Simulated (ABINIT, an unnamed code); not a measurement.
# K2MgH4 (I4/mmm): changed settings of a GW run in ABINIT

What do changed inputs do to GW on K2MgH4 (I4/mmm)?

Method: LDA and many-body steps on it, plane waves, in ABINIT 10.8.3.

## Step 1: The starting structure

The structure is tetragonal, space group I4/mmm (No. 139). The conventional cell has a = 4.036 Å, b = 4.036 Å, c = 13.592 Å, α = 90.00°, β = 90.00°, γ = 90.00°. Nearest to K lie 9 H at 2.77 to 2.86 Å. Mg has 6 H at 2.00 to 2.02 Å nearest. Nearest to H lie 1 Mg at 2.00 Å and 5 K at 2.77 to 2.85 Å and 4 H at 2.84 Å. Nearest to H lie 2 Mg at 2.02 Å and 8 H at 2.84 to 2.85 Å and 4 K at 2.86 Å. Farther neighbours are not listed.

The cell and positions come from the Crystallography Open Database and are kept as given unless a step says otherwise.

## Step 2: Screening, 4×4×4 mesh, 118 bands, screening to 141.5 eV

This step: ABINIT 10.8.3; RPA screening on LDA, plane waves, norm-conserving pseudopotentials.

The RPA dielectric matrix is built and inverted for each q.

Input file run.abi:

```
acell 3*1.0 Angstrom
rprim 
  -2.018050000000 2.018050000000 6.796050000000
  2.018050000000 -2.018050000000 6.796050000000
  2.018050000000 2.018050000000 -6.796050000000
ntypat 3
znucl 19 12 1
natom 7
typat 1 1 2 3 3 3 3
xred 
  0.351300000000 0.351300000000 0.000000000000
  0.648700000000 0.648700000000 0.000000000000
  0.000000000000 0.000000000000 0.000000000000
  0.147200000000 0.147200000000 0.000000000000
  0.852800000000 0.852800000000 0.000000000000
  0.500000000000 0.000000000000 0.500000000000
  0.000000000000 0.500000000000 0.500000000000
pp_dirpath "pseudos"
pseudos "K.upf, Mg.upf, H.upf"
ecut 38
ngkpt 4 4 4
nshiftk 1
shiftk 0 0 0
kptopt 1
chksymbreak 0
istwfk *1
occopt 1
irdwfk 1
optdriver 3
nband 118
ecuteps 5.2
inclvkb 2
awtr 1
symchi 1
indata_prefix "in"
outdata_prefix "out"
tmpdata_prefix "tmp"
```

On the command line:

```sh
> OMP_NUM_THREADS=1 mpirun -n 4 abinit run.abi > log
```

The program printed:

```text
.Version 10.8.3 of ABINIT. v10.8.2 released Aug 2026.

 Symmetries : space group I4/m m m (#139); Bravais tI (body-center tetrag.)
[... echo of the input left out ...]
== DATASET  1 ==================================================================
-   mpi_nproc: 4, omp_nthreads: 1 (-1 if OMP is not activated)

--- !DatasetInfo
iteration_state: {dtset: 1, }
dimensions: {natom: 7, nkpt: 13, mband: 118, nsppol: 1, nspinor: 1, nspden: 1, mpw: 8435, }
cutoff_energies: {ecut:  38.0, pawecutdg:  -1.0, }
electrons: {nelect:   3.20000000E+01, charge:   0.00000000E+00, occopt:   1.00000000E+00, tsmear:   1.00000000E-02, }

 SCREENING: Calculation of the susceptibility and dielectric matrices

 Based on a program developped by R.W. Godby, V. Olevano, G. Onida, and L. Reining.
 Incorporated in ABINIT by V. Olevano, G.-M. Rignanese, and M. Torrent.
.Using double precision arithmetic ; gwpc =  8

[... cell and pseudopotentials left out ...]
--------------------------------------------------------------------------------

 ==== K-mesh for the wavefunctions ====
 Number of points in the irreducible wedge :    13
[... list of points left out ...]
 Together with 16 symmetry operations and time-reversal symmetry
 yields    64 points in the full Brillouin Zone.

 ==== Q-mesh for the screening function ====
 Number of points in the irreducible wedge :    13
[... list of points left out ...]
 Together with 16 symmetry operations and time-reversal symmetry
 yields    64 points in the full Brillouin Zone.

 setmesh: FFT mesh size selected  =    72x   72x   72
          total number of points  =       373248

 vcoul_init : cutoff-mode = AUXILIARY_FUNCTION
 q-points for optical limit:   1
     1)      0.000010    0.000020    0.000030

- screening: taking advantage of time-reversal symmetry
- Maximum band index for partially occupied states nbvw = 16
- Remaining bands to be divided among processors   nbcw = 102
- Number of bands treated by each node ~25

 Number of electrons calculated from density =   32.0000; Expected =   32.0000
 average of density, n =  0.042832
 r_s =    1.7730
 omega_plasma =   19.9637 [eV]

 calculating chi0 at frequencies [eV] :
  1    0.000000E+00    0.000000E+00
  2    0.000000E+00    1.996375E+01

--------------------------------------------------------------------------------
  q-point number  1        q = ( 0.000000, 0.000000, 0.000000) [r.l.u.]
--------------------------------------------------------------------------------
[... chi0 elements left out ...]
 For q-point:  0.000010 0.000020 0.000030
  dielectric constant =   3.2092
  dielectric constant without local fields =   3.6124

  Average fulfillment of the sum rule on Im[epsilon] for q-point    1 :     57.73  [%]
[... wings left out ...]
  q-point number  2        q = ( 0.250000, 0.000000, 0.000000) [r.l.u.]
--------------------------------------------------------------------------------
[... chi0 elements left out ...]
  Average fulfillment of the sum rule on Im[epsilon] for q-point    2 :     63.26  [%]

 [... 11 further q-points ...]
```

Wall time 21 min (4 MPI ranks of Arm Neoverse V1, shared host); peak memory 14 GiB; 86 min of CPU time.

Numbers from this step:

* ε∞ with local fields, on this mesh, along the program's q direction: 3.209
* the same without local fields: 3.612
* plasma frequency: 19.96 eV
* plane waves in the screening matrix: 409

Local fields lower ε∞ by 11 %.

## Step 3: Base

The self-energy is evaluated for the states that the input lists, and the levels follow from it, in one-shot runs by the linearised quasiparticle equation.

This step: G0W0 on LDA, plane waves, norm-conserving pseudopotentials.

run.abi, as its differences from that of step 2:

```diff
@@ -28,8 +28,19 @@
 irdwfk 1
-optdriver 3
+optdriver 4
 nband 118
+gwcalctyp 0
+ecutsigx 38
+symsigma 1
+nkptgw 3
+kptgw 
+  0.0000000000 0.0000000000 0.0000000000
+  -0.2500000000 0.2500000000 0.0000000000
+  -0.2500000000 0.2500000000 0.2500000000
+bdgw 
+  15 18
+  15 18
+  15 18
 ecuteps 5.2
-inclvkb 2
-awtr 1
-symchi 1
+irdscr 1
+ppmodel 1
 indata_prefix "in"
```

The program printed:

```text
.Version 10.8.3 of ABINIT. v10.8.2 released Aug 2026.

 Symmetries : space group I4/m m m (#139); Bravais tI (body-center tetrag.)
[... echo of the input left out ...]
== DATASET  1 ==================================================================
-   mpi_nproc: 4, omp_nthreads: 1 (-1 if OMP is not activated)

--- !DatasetInfo
iteration_state: {dtset: 1, }
dimensions: {natom: 7, nkpt: 13, mband: 118, nsppol: 1, nspinor: 1, nspden: 1, mpw: 8435, }
cutoff_energies: {ecut:  38.0, pawecutdg:  -1.0, }
electrons: {nelect:   3.20000000E+01, charge:   0.00000000E+00, occopt:   1.00000000E+00, tsmear:   1.00000000E-02, }

 SIGMA: Calculation of the GW corrections

 Based on a program developped by R.W. Godby, V. Olevano, G. Onida, and L. Reining.
 Incorporated in ABINIT by V. Olevano, G.-M. Rignanese, and M. Torrent.
.Using double precision arithmetic ; gwpc =  8

[... cell and pseudopotentials left out ...]
--------------------------------------------------------------------------------

 ==== K-mesh for the wavefunctions ====
 Number of points in the irreducible wedge :    13
[... list of points left out ...]
 Together with 16 symmetry operations and time-reversal symmetry
 yields    64 points in the full Brillouin Zone.

 ==== Q-mesh for screening function ====
 Number of points in the irreducible wedge :    13
[... list of points left out ...]
 Together with 16 symmetry operations and time-reversal symmetry
 yields    64 points in the full Brillouin Zone.

 vcoul_init : cutoff-mode = AUXILIARY_FUNCTION
 q-points for optical limit:   1
     1)      0.000010    0.000020    0.000030
 setmesh: FFT mesh size selected  =    45x   45x   45
          total number of points  =        91125

 Number of electrons calculated from density =   32.0000; Expected =   32.0000
 average of density, n =  0.042832
 r_s =    1.7730
 omega_plasma =   19.9637 [eV]

 === KS Band Gaps ===
  >>>> For spin  1
   Minimum direct gap =   3.3747 [eV], located at k-point      :  -0.2500  0.2500  0.2500
   Fundamental gap    =   2.9938 [eV], Top of valence bands at :   0.0000  0.0000  0.0000
                                       Bottom of conduction at :  -0.2500  0.2500  0.0000
 SIGMA fundamental parameters:
 PLASMON POLE MODEL  1
 number of plane-waves for SigmaX                 8435
 number of plane-waves for SigmaC and W            409
 number of plane-waves for wavefunctions          8435
 number of bands                                   118
 number of independent spin polarizations            1
 number of spinorial components                      1
 number of k-points in IBZ                          13
 number of q-points in IBZ                          13
 number of symmetry operations                      16
 number of k-points in BZ                           64
 number of q-points in BZ                           64
 number of frequencies for dSigma/dE                 9
 frequency step for dSigma/dE [eV]                0.25
 number of omega for Sigma on real axis              0
 max omega for Sigma on real axis  [eV]           0.00
 zcut for avoiding poles [eV]                     0.10

 EPSILON^-1 parameters (SCR file):
 dimension of the eps^-1 matrix on file            409
 dimension of the eps^-1 matrix used               409
 number of plane-waves for wavefunctions          8435
 number of bands                                   118
 number of q-points in IBZ                          13
 number of frequencies                               2
 number of real frequencies                          1
 number of imag frequencies                          1

 matrix elements of self-energy operator (all in [eV])

 Perturbative Calculation

--- !SelfEnergy_ee
iteration_state: {dtset: 1, }
kpoint     : [   0.000,    0.000,    0.000, ]
spin       : 1
KS_gap     :    4.835
QP_gap     :    7.013
Delta_QP_KS:    2.178
data: !SigmaeeData |
     Band     E0 <VxcDFT>   SigX SigC(E0)      Z dSigC/dE  Sig(E)    E-E0       E
       15   0.565 -10.032 -13.415   1.679   0.789  -0.267 -11.377  -1.345  -0.780
       16   1.444 -10.792 -13.960   1.696   0.783  -0.277 -11.944  -1.152   0.292
       17   6.279  -8.690  -4.211  -3.227   0.820  -0.219  -7.663   1.027   7.305
       18   6.498  -8.662  -3.412  -3.377   0.826  -0.210  -7.114   1.548   8.045

--- !SelfEnergy_ee
iteration_state: {dtset: 1, }
kpoint     : [  -0.250,    0.250,    0.000, ]
spin       : 1
KS_gap     :    3.675
QP_gap     :    6.116
Delta_QP_KS:    2.441
data: !SigmaeeData |
     Band     E0 <VxcDFT>   SigX SigC(E0)      Z dSigC/dE  Sig(E)    E-E0       E
       15   0.337 -10.646 -14.171   1.979   0.777  -0.287 -11.846  -1.200  -0.863
       16   0.763 -10.370 -13.793   1.713   0.787  -0.270 -11.717  -1.346  -0.584
[...]
--- !SelfEnergy_ee
iteration_state: {dtset: 1, }
kpoint     : [  -0.250,    0.250,    0.250, ]
spin       : 1
KS_gap     :    3.375
QP_gap     :    5.773
Delta_QP_KS:    2.398
data: !SigmaeeData |
     Band     E0 <VxcDFT>   SigX SigC(E0)      Z dSigC/dE  Sig(E)    E-E0       E
[...]
16   1.258 -10.406 -13.600   1.555   0.790  -0.265 -11.701  -1.295  -0.038
       17   4.632  -7.889  -3.473  -3.092   0.833  -0.200  -6.786   1.103   5.735
       18   5.705  -8.311  -3.891  -3.148   0.825  -0.213  -7.262   1.049   6.754

== END DATASET(S) ==============================================================
================================================================================

 -outvars: echo values of variables after computation  --------
           etotal      0.0000000000E+00
            nband         118
             nkpt          13
          spgroup         139
 [... the other variables as echoed above ...]

 Calculation completed.
```

It took 1.7 min on 4 MPI ranks; peak memory 11 GiB; 6.9 min of CPU time.

Numbers from this step:

| Property | Result |
| --- | --- |
| G0W0 gap on the points computed | 5.241 eV |
| starting gap on the mesh | 2.994 eV |
| k of the valence top | 0, 0, 0 |
| k of the conduction bottom | -0.25, 0.25, 0 |
| Z at the valence top | 0.783 |
| Z at the conduction bottom | 0.83 |
| least direct G0W0 gap on the computed points | 5.773 eV |

The gap on the mesh goes from 2.99 eV to 5.24 eV, a correction of +2.25 eV.

(Part 1 of 2 ends here.)

[Paths, hosts, dates, memory and timing lines, banners, echoed tables and standing remarks are left out of the program output.]

[Logs are printed without paths, hosts, clocks, repeated set-up lines and the standing remarks that a program may print on its own settings, such as how far it seeks lower states.]

[Runs of the session that timed out or met a known fault of the program may be left out.]

[Hosts, paths, dates, database ids (printed as entryN), source tags and the programs' standing remarks are cut or masked in the printed files.]

[G0W0 gaps are taken among the corrected bands and points alone; a level outside them can change the order at an edge.]

[Where the unnamed code stands beside ABINIT at settings called matched, ABINIT's density can come from a denser mesh and the files from another edition; pairs whose starting gaps differed by over 0.03 eV were left out, so agreement reads better than it is.]
